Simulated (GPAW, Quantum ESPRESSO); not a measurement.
**C K-edge XANES of TaC (Fm-3m)**

Do two independent programs agree on the C K edge of TaC (Fm-3m)? The same cell and functional are run with XSpectra and with GPAW.

Main program and level: Quantum ESPRESSO 7.5; core-hole supercells, plane-wave PAW PBE, without spin-orbit coupling (first program; GPAW 26.7.0 follows as the second).

The database entry behind the starting cell differs from later determinations by our own check (0.1 to 0.3 % short, probably kX units), so it need not match the best structure at ambient conditions.

### 1. The structure

It takes space group Fm-3m (No. 225, cubic). The conventional cell has a = 4.446 Å, b = 4.446 Å, c = 4.446 Å, α = 90.00°, β = 90.00°, γ = 90.00°. Nearest to Ta lie 6 C at 2.22 Å. Nearest to C lie 6 Ta at 2.22 Å. Farther neighbours are not listed.

As a file:

```cif
data_structure
_symmetry_space_group_name_H-M 'Fm-3m'
_symmetry_Int_Tables_number 225
_cell_length_a 4.4460
_cell_length_b 4.4460
_cell_length_c 4.4460
_cell_angle_alpha 90.000
_cell_angle_beta 90.000
_cell_angle_gamma 90.000
_cell_volume 87.88
loop_
_atom_site_label
_atom_site_type_symbol
_atom_site_symmetry_multiplicity
_atom_site_Wyckoff_symbol
_atom_site_fract_x
_atom_site_fract_y
_atom_site_fract_z
_atom_site_occupancy
Ta1 Ta 4 a 0.00000 0.00000 0.00000 1
C1 C 4 b 0.50000 0.00000 0.00000 1
```

### 2. The field without a hole (Quantum ESPRESSO)

The ground state comes first: it tells whether the system has a gap, which decides how the excited electron is treated.

The PAW data sets are made with ld1.x, with reconstruction data.

scf.in reads:

```
&control
   calculation='scf', prefix='x', pseudo_dir='../pp', outdir='tmp', tprnfor=.true.
/
&system
   ibrav=0, nat=2, ntyp=2, nbnd=13
   ecutwfc=43, ecutrho=360
   occupations='smearing', smearing='mv', degauss=0.015
/
&electrons
   conv_thr=2.0e-08, electron_maxstep=120
   mixing_beta=0.5
/
ATOMIC_SPECIES
Ta 1.0 Ta.pbe-spn-kjpaw.UPF
C3 1.0 C.pbe-n-kjpaw.UPF
CELL_PARAMETERS angstrom
  0.00000000 2.22300000 2.22300000
  2.22300000 0.00000000 2.22300000
  2.22300000 2.22300000 0.00000000
ATOMIC_POSITIONS crystal
Ta   0.00000000 0.00000000 0.00000000
C3   0.50000000 0.50000000 0.50000000
K_POINTS automatic
10 10 10 0 0 0
```

On the command line:

```bash
$ OMP_NUM_THREADS=1 mpirun --oversubscribe --bind-to none -np 4 pw.x -nk 4 -in scf.in > scf.out
```

The program printed:

```text
     [... banner and references ...]
using ibrav=0 with symmetry is DISCOURAGED, use correct ibrav instead

     G-vector sticks info
     --------------------

     Using Slab Decomposition

     bravais-lattice index     =            0
     lattice parameter (alat)  =       5.9409  a.u.
     unit-cell volume          =     148.2672 (a.u.)^3
     number of atoms/cell      =            2
     number of atomic types    =            2
     number of electrons       =        17.00
     number of Kohn-Sham states=           13
     kinetic-energy cutoff     =      43.0000  Ry
     charge density cutoff     =     360.0000  Ry
     scf convergence threshold =      2.0E-08
     mixing beta               =       0.5000
     number of iterations used =            8  plain     mixing
     Exchange-correlation= SLA  PW   PBX  PBC
                           (   1   4   3   4   0   0   0)

     celldm(1)=   5.940915  celldm(2)=   0.000000  celldm(3)=   0.000000
     celldm(4)=   0.000000  celldm(5)=   0.000000  celldm(6)=   0.000000

     crystal axes: (cart. coord. in units of alat)
               a(1) = (   0.000000   0.707107   0.707107 )
               a(2) = (   0.707107   0.000000   0.707107 )
               a(3) = (   0.707107   0.707107   0.000000 )

     reciprocal axes: (cart. coord. in units 2 pi/alat)
               b(1) = ( -0.707107  0.707107  0.707107 )
               b(2) = (  0.707107 -0.707107  0.707107 )
               b(3) = (  0.707107  0.707107 -0.707107 )

     PseudoPot. #1 for Ta:     Pseudo is Projector augmented-wave + core cor, Zval = 13.0

     ../pp/C.pbe-n-kjpaw.UPF
     Pseudo is Projector augmented-wave + core cor, Zval =  4.0
     Shape of augmentation charge: PSQ
     Using radial grid of 1073 points,  4 beta functions with:
                l(1) =   0
                l(2) =   0
                l(3) =   1
                l(4) =   1
     Q(r) pseudized with 0 coefficients

     atomic species   valence    mass     pseudopotential
     Ta               13.00     1.00000     Ta( 1.00)
     C3                4.00     1.00000     C ( 1.00)

     48 Sym. Ops., with inversion, found

   Cartesian axes

     site n.     atom                  positions (alat units)
         1        Ta     tau(   1) = (   0.0000000   0.0000000   0.0000000  )
         2        C3     tau(   2) = (   0.7071068   0.7071068   0.7071068  )

     number of k points=    47  Marzari-Vanderbilt smearing, width (Ry)=  0.0150
                       cart. coord. in units 2pi/alat
        k(    1) = (   0.0000000   0.0000000   0.0000000), wk =   0.0020000
        k(    2) = (   0.0707107   0.0707107  -0.0707107), wk =   0.0160000
        k(    3) = (   0.1414214   0.1414214  -0.1414214), wk =   0.0160000
        k(    4) = (   0.2121320   0.2121320  -0.2121320), wk =   0.0160000
        k(    5) = (   0.2828427   0.2828427  -0.2828427), wk =   0.0160000
[...]
k(   45) = (  -0.1414214  -0.4242641   0.7071068), wk =   0.0480000
        k(   46) = (  -0.0707107  -0.3535534   0.6363961), wk =   0.0480000
        k(   47) = (  -0.7071068   0.2828427   0.0000000), wk =   0.0240000

     Dense  grid:    16961 G-vectors     FFT dimensions: (  36,  36,  36)

     Smooth grid:     5673 G-vectors     FFT dimensions: (  25,  25,  25)

     Initial potential from superposition of free atoms

     starting charge      16.9991, renormalised to      17.0000
     Starting wfcs are   14 randomized atomic wfcs
     Checking if some PAW data can be deallocated...

     per-process dynamical memory:    22.6 Mb

     Self-consistent Calculation

     iteration #  1     ecut=    43.00 Ry     beta= 0.50
     Davidson diagonalization with overlap
     ethr =  1.00E-02,  avg # of iterations =  2.5

     total energy              =    -745.46466846 Ry
     estimated scf accuracy    <       0.56706056 Ry

     iteration #  2     ecut=    43.00 Ry     beta= 0.50
[...]
Davidson diagonalization with overlap
     ethr =  1.43E-08,  avg # of iterations =  2.0

     End of self-consistent calculation

          k = 0.0000 0.0000 0.0000 (   725 PWs)   bands (ev):

   -48.7431 -14.9623 -14.9623 -14.9623   5.2448  18.7577  18.7577  18.7577
    19.5225  19.5225  19.5225  20.7667  20.7667

          k = 0.0707 0.0707-0.0707 (   706 PWs)   bands (ev):

   -48.7384 -15.0347 -14.9693 -14.9693   5.5262  17.5199  17.9588  17.9588
    19.2930  19.2930  20.1876  22.3602  22.3602

          k = 0.1414 0.1414-0.1414 (   697 PWs)   bands (ev):

   -48.7265 -15.2232 -14.9881 -14.9881   6.3151  15.7226  16.5483  16.5483
    20.0029  20.0029  20.7620  24.6815  24.6815

          k = 0.2121 0.2121-0.2121 (   700 PWs)   bands (ev):

   -48.7118 -15.4491 -15.0114 -15.0114   7.4682  13.9375  15.4703  15.4703
    21.1147  21.1147  21.4756  27.0559  27.0559

          k = 0.2828 0.2828-0.2828 (   715 PWs)   bands (ev):

   -48.7000 -15.6254 -15.0311 -15.0311   8.7862  12.3180  14.8081  14.8081
    22.2874  22.2874  22.6384  26.9552  29.1073

          k =-0.3536-0.3536 0.3536 (   718 PWs)   bands (ev):

[...]
k = 0.1414-0.0000 0.0000 (   701 PWs)   bands (ev):

[...]
k = 0.2121 0.0707-0.0707 (   693 PWs)   bands (ev):

[...]
k =-0.2828-0.4243 0.4243 (   713 PWs)   bands (ev):

[...]
k =-0.2121-0.3536 0.3536 (   707 PWs)   bands (ev):

[...]
k =-0.1414-0.2828 0.2828 (   706 PWs)   bands (ev):

[...]
k =-0.0707-0.2121 0.2121 (   704 PWs)   bands (ev):

[...]
k = 0.0000-0.1414 0.1414 (   703 PWs)   bands (ev):

[...]
k = 0.2828-0.0000 0.0000 (   693 PWs)   bands (ev):

[...]
k = 0.0000-0.2828 0.2828 (   702 PWs)   bands (ev):

[...]
k = 0.4950 0.0707-0.0707 (   701 PWs)   bands (ev):

[...]
k = 0.5657-0.0000 0.0000 (   700 PWs)   bands (ev):

[...]
k = 0.0000-0.5657 0.5657 (   710 PWs)   bands (ev):

[...]
k =-0.7071 0.0000 0.0000 (   692 PWs)   bands (ev):

[...]
k = 0.2828 0.1414 0.0000 (   697 PWs)   bands (ev):

[...]
k = 0.3536 0.2121-0.0707 (   708 PWs)   bands (ev):

[...]
k = 0.4243 0.1414-0.0000 (   702 PWs)   bands (ev):

[...]
k = 0.0000-0.2828 0.4243 (   705 PWs)   bands (ev):

[...]
k =-0.0707-0.4950 0.6364 (   703 PWs)   bands (ev):

[...]
k = 0.0000-0.4243 0.5657 (   711 PWs)   bands (ev):

[...]
k =-0.7071 0.1414 0.0000 (   716 PWs)   bands (ev):

[...]
k =-0.1414-0.4243 0.7071 (   708 PWs)   bands (ev):

   -48.6836 -15.4942 -15.3259 -15.1671   8.3045  13.8824  15.1184  15.5516
    20.6592  22.6118  24.1978  25.0559  27.7650

          k =-0.0707-0.3536 0.6364 (   706 PWs)   bands (ev):

   -48.6811 -15.4612 -15.3806 -15.1898   8.3614  14.0389  15.0790  15.4324
    21.5474  21.6497  24.1781  25.7885  26.7691

          k =-0.7071 0.2828 0.0000 (   712 PWs)   bands (ev):

   -48.6797 -15.4766 -15.3547 -15.2261   8.1415  15.0329  15.0824  15.1418
    20.7369  22.5958  24.2506  24.9550  26.6373

     the Fermi energy is    20.0009 ev

!    total energy              =    -745.67155664 Ry
     total all-electron energy =    -31286.142165 Ry
     estimated scf accuracy    <          6.1E-09 Ry
     smearing contrib. (-TS)   =       0.00040994 Ry
     internal energy E=F+TS    =    -745.67196658 Ry

     The total energy is F=E-TS. E is the sum of the following terms:
     one-electron contribution =      -3.73209468 Ry
     hartree contribution      =      13.95172836 Ry
     xc contribution           =     -45.43971403 Ry
     ewald contribution        =    -114.44459406 Ry
     one-center paw contrib.   =    -596.00729218 Ry

     convergence has been achieved in  11 iterations

     Forces acting on atoms (cartesian axes, Ry/au):

     atom    1 type  1   force =    -0.00000000    0.00000000    0.00000000
     atom    2 type  2   force =    -0.00000000   -0.00000000   -0.00000000

     Total force =     0.000000     Total SCF correction =     0.000000

     XML data file, charge density, pseudopotentials, collected wavefunctions

=------------------------------------------------------------------------------=
   JOB DONE.
=------------------------------------------------------------------------------=
```

It took 4.7 s on 4 MPI ranks of Arm Neoverse V1, shared host; peak memory 0.07 GiB.

Absorbing atoms carry a label of their own (element plus a letter or digit), as the spectrum program needs them as separate species.

The mesh shows no gap, so the system is treated as a metal and the core electron is put at the Fermi level (neutral cell).

### 3. Spectrum without a core hole, C atom 2 (Quantum ESPRESSO)

This cheap baseline ignores the attraction of the hole: it shows the absorber's empty states as they are in the ground state.

The absorber has 6 Ta at 2.22 Å (octahedral, site symmetry m-3m).

xspectra.in reads:

```
&input_xspectra
   calculation='xanes_dipole', edge='K'
   prefix='x', outdir='tmp', xiabs=2, xe0=20.0009
   xonly_plot=.false., x_save_file='xanes.sav'
   xniter=3000, xcheck_conv=20, xerror=0.005
   xcoordcrys=.false., xepsilon(1)=1, xepsilon(2)=0, xepsilon(3)=0
/
&plot
   xnepoint=413, xemin=-10, xemax=45, terminator=.true., cut_occ_states=.true.
   xgamma=0.4
/
&pseudos
   filecore='../C.wfc'
/
&cut_occ
   cut_desmooth=0.1, cut_stepl=0.05, cut_stepu=0.05, cut_ierror=1e-5
/
11 11 11 0 0 0
```

On the command line:

```bash
$ OMP_NUM_THREADS=1 mpirun --oversubscribe --bind-to none -np 4 xspectra.x -nk 4 -in xspectra.in > xspectra.out
```

The program printed:

```text
     [... banner and references ...]
Reading input_file

     calculation: xanes_dipole

     xepsilon  [cartesian coordinates]:   1.000000   0.000000   0.000000

     xonly_plot: FALSE
        => complete calculation: Lanczos + spectrum plot

     filecore (core-wavefunction file): ../C.wfc

     main plot parameters:
        cut_occ_states: TRUE
        gamma_mode:  constant
        -> using xgamma [eV]:  0.40
        xemin [eV]: -10.00
        xemax [eV]:  45.00
        xnepoint:  413
        xe0 [eV]:  20.000900 (energy zero read in input file)

[...]
Results of STEP 1 successfully written in x_save_file
     x_save_file name:
     ->  xanes.sav
     x_save_file version:  2

     ... End STEP 1 ...

     ... Begin STEP 2 ...

     The spectrum is calculated using the following parameters:
        xe0 [eV]:   20.0009
        the occupied states are elimintate from the spectrum
        xemin [eV]: -10.00
        xemax [eV]:  45.00
        xnepoint:  413
        constant broadening parameter [eV]:    0.400
        Core level energy [eV]:  -284.2
         (from electron binding energy of neutral atoms in X-ray data booklet)

     Cross-section successfully written in xanes.dat

     ... End STEP 2 ...

                                END JOB XSpectra
```

Wall time 23 s (4 MPI ranks); peak memory 0.12 GiB.

The C K spectrum, C atom 2, no core hole (energy from the energy zero of the input (xe0, at the border of filled and empty states); intensity scaled to a mean of 1 over the first 20 eV; the points at xe0, where the cut of filled states can leave a spike, are interpolated):

| E (eV) | intensity |
| --- | --- |
| -2.00 | 0.05 |
| -1.25 | 0.08 |
| -0.50 | 0.18 |
| 0.25 | 0.57 |
| 1.00 | 0.69 |
| 1.75 | 0.77 |
| 2.50 | 0.95 |
| 3.25 | 1.20 |
| 4.00 | 1.22 |
| 4.75 | 0.84 |
| 5.50 | 0.61 |
| 6.25 | 0.84 |
| 7.00 | 0.80 |
| 7.75 | 0.95 |
| 8.50 | 1.16 |
| 9.25 | 1.20 |
| 10.00 | 1.93 |
| 10.75 | 1.37 |
| 11.50 | 1.48 |
| 12.25 | 2.03 |
| 13.00 | 2.01 |
| 13.75 | 1.54 |
| 14.50 | 1.06 |
| 15.25 | 0.73 |
| 16.00 | 0.65 |
| 16.75 | 0.85 |
| 17.50 | 0.54 |
| 18.25 | 0.31 |
| 19.00 | 0.20 |
| 19.75 | 0.30 |
| 20.50 | 0.44 |
| 21.25 | 0.44 |
| 22.00 | 0.31 |
| 22.75 | 0.25 |
| 23.50 | 0.23 |
| 24.25 | 0.44 |
| 25.00 | 0.68 |
| 25.75 | 0.47 |
| 26.50 | 0.41 |
| 27.25 | 0.55 |
| 28.00 | 0.81 |
| 28.75 | 0.94 |
| 29.50 | 1.44 |
| 30.25 | 1.52 |
| 31.00 | 1.40 |
| 31.75 | 0.94 |

Main maxima below 24 eV (height): 3.6 eV (1.32), 6.4 eV (0.86), 8.4 eV (1.18), 10.0 eV (1.94), 12.2 eV (2.06) and 12.8 eV (2.07). A K edge sees empty p states; the first features are C p mixed into the empty d states of the Ta neighbours, and the broad ones above probably into the cations' higher empty bands.

### 4. Another broadening

The final state's lifetime shortens with energy, so measured features broaden above the edge; the saved Lanczos coefficients are redrawn with a width that grows.

xspectra_plot.in reads:

```
&input_xspectra
   calculation='xanes_dipole', edge='K'
   prefix='x', outdir='tmp', xiabs=2, xe0=20.0009
   xonly_plot=.true., x_save_file='xanes.sav'
   xniter=3000, xcheck_conv=20, xerror=0.005
   xcoordcrys=.false., xepsilon(1)=1, xepsilon(2)=0, xepsilon(3)=0
/
&plot
   xnepoint=413, xemin=-10, xemax=45, terminator=.true., cut_occ_states=.true.
   gamma_mode='variable', gamma_energy(1)=4, gamma_energy(2)=25, gamma_value(1)=0.3, gamma_value(2)=2.5
/
&pseudos
   filecore='../C.wfc'
/
&cut_occ
   cut_desmooth=0.1, cut_stepl=0.05, cut_stepu=0.05, cut_ierror=1e-5
/
11 11 11 0 0 0
```

On the command line:

```bash
$ OMP_NUM_THREADS=1 xspectra.x -in xspectra_plot.in > xspectra_plot.out
```

The program printed:

```text
     [... banner and references ...]
Reading input_file
     -------------------------------------------------------------------------

     calculation: xanes_dipole

     xonly_plot: TRUE
        => only the spectrum plot

     main plot parameters:
        cut_occ_states: TRUE
        gamma_mode:  variable
        -> first, constant up to point ( 4.00, 0.30) [eV]
        -> then, linear up to point (25.00, 2.50) [eV]
        -> finally, constant up to xemax
        xemin [eV]: -10.00
        xemax [eV]:  45.00
        xnepoint:  413
[...]
xemin [eV]: -10.00
        xemax [eV]:  45.00
        xnepoint:  413
        energy-dependent broadening parameter:
         -> first, constant up to point ( 4.00, 0.30) [eV]
         -> then, linear up to point (25.00, 2.50) [eV]
         -> finally, constant up to xemax
        Core level energy [eV]:  -284.2
         (from electron binding energy of neutral atoms in X-ray data booklet)

     Cross-section successfully written in xanes.dat

     -------------------------------------------------------------------------
                                END JOB XSpectra
     -------------------------------------------------------------------------
[key lines of the parts left out:]
Fermi level [eV]:  20.3322
```

The job ended after 10 s (1 MPI rank; peak memory 0.13 GiB).

With a Lorentzian half width 0.3 eV up to 4 eV, rising linearly to 2.5 eV at 25 eV, the maxima are 0.4 eV (0.67), 1.2 eV (0.83), 2.1 eV (1.01), 3.5 eV (1.45), 10.2 eV (1.51) and 12.3 eV (1.62).

### 5. Reference energy of the supercell (Quantum ESPRESSO)

The photon energy needs a difference of total energies, so the cell and mesh of the coming hole run are first run without a hole.

scf.in reads:

```
&control
   calculation='scf', prefix='x', pseudo_dir='../pp', outdir='tmp', tprnfor=.true.
/
&system
   ibrav=0, nat=12, ntyp=2, nbnd=63
   ecutwfc=43, ecutrho=360
   occupations='smearing', smearing='mv', degauss=0.015
/
&electrons
   conv_thr=1.2e-07, electron_maxstep=120
   mixing_beta=0.5
/
ATOMIC_SPECIES
Ta 1.0 Ta.pbe-spn-kjpaw.UPF
C 1.0 C.pbe-n-kjpaw.UPF
CELL_PARAMETERS angstrom
  2.22300000 4.44600000 2.22300000
  4.44600000 -2.22300000 -2.22300000
  -2.22300000 4.44600000 -2.22300000
ATOMIC_POSITIONS crystal
Ta   0.00000000 0.00000000 0.00000000
Ta   0.50000000 0.33333333 0.16666667
Ta   0.00000000 0.66666667 0.33333333
Ta   0.00000000 0.33333333 0.66666667
Ta   0.50000000 0.66666667 0.83333333
Ta   0.50000000 0.00000000 0.50000000
C    0.75000000 0.00000000 0.75000000
C    0.25000000 0.33333333 0.91666667
C    0.75000000 0.66666667 0.08333333
C    0.75000000 0.33333333 0.41666667
C    0.25000000 0.66666667 0.58333333
C    0.25000000 0.00000000 0.25000000
K_POINTS automatic
5 6 6 0 0 0
```

On the command line:

```bash
$ OMP_NUM_THREADS=1 mpirun --oversubscribe --bind-to none -np 4 pw.x -nk 4 -in scf.in > scf.out
```

The program printed:

```text
     [... banner and references ...]
[banner, memory and clock lines left out]
Found identity + (  0.5000  0.3333  0.1667) symmetry
     This is a supercell, fractional translations are disabled
     using ibrav=0 with symmetry is DISCOURAGED, use correct ibrav instead

     G-vector sticks info

     bravais-lattice index     =            0
     lattice parameter (alat)  =      10.2900  a.u.
     unit-cell volume          =     889.6030 (a.u.)^3
[...]
atom    3 type  1   force =     0.00000640   -0.00000000   -0.00000640
[...]
atom   11 type  2   force =     0.00002866   -0.00000022   -0.00002894
     atom   12 type  2   force =    -0.00000027   -0.00000009   -0.00000027

     Total force =     0.000084     Total SCF correction =     0.000068
     SCF correction compared to forces is large: reduce conv_thr to get better values

     XML data file, charge density, pseudopotentials, collected wavefunctions
[key lines of the parts left out:]
!    total energy              =   -4474.02567274 Ry
the Fermi energy is    20.0738 ev
convergence has been achieved in  12 iterations
```

The job ended after 2.5 min (4 MPI ranks; peak memory 0.26 GiB).

Reference energy: -2554017.846 eV with the cores included.

[end of part 1 of 4]

[Banner, clock and machine lines of the logs are left out without a mark of their own.]

[Logs are printed without paths, hosts, clocks, repeated set-up lines and the standing remarks that a program may print on its own settings, such as how far it seeks lower states.]

[Hosts, paths, dates, database ids (printed as entryN), source tags and the programs' standing remarks are cut or masked in the printed files.]

[Lists of maxima count a maximum above −3 eV only where it reaches 4 % of the highest in the window and stands out from its surroundings by 2 % of it (1.5 % where it reaches 55 %); shoulders and weaker maxima are passed over, and of the rest the first, up to two pre-edge ones and the few strongest are named.]
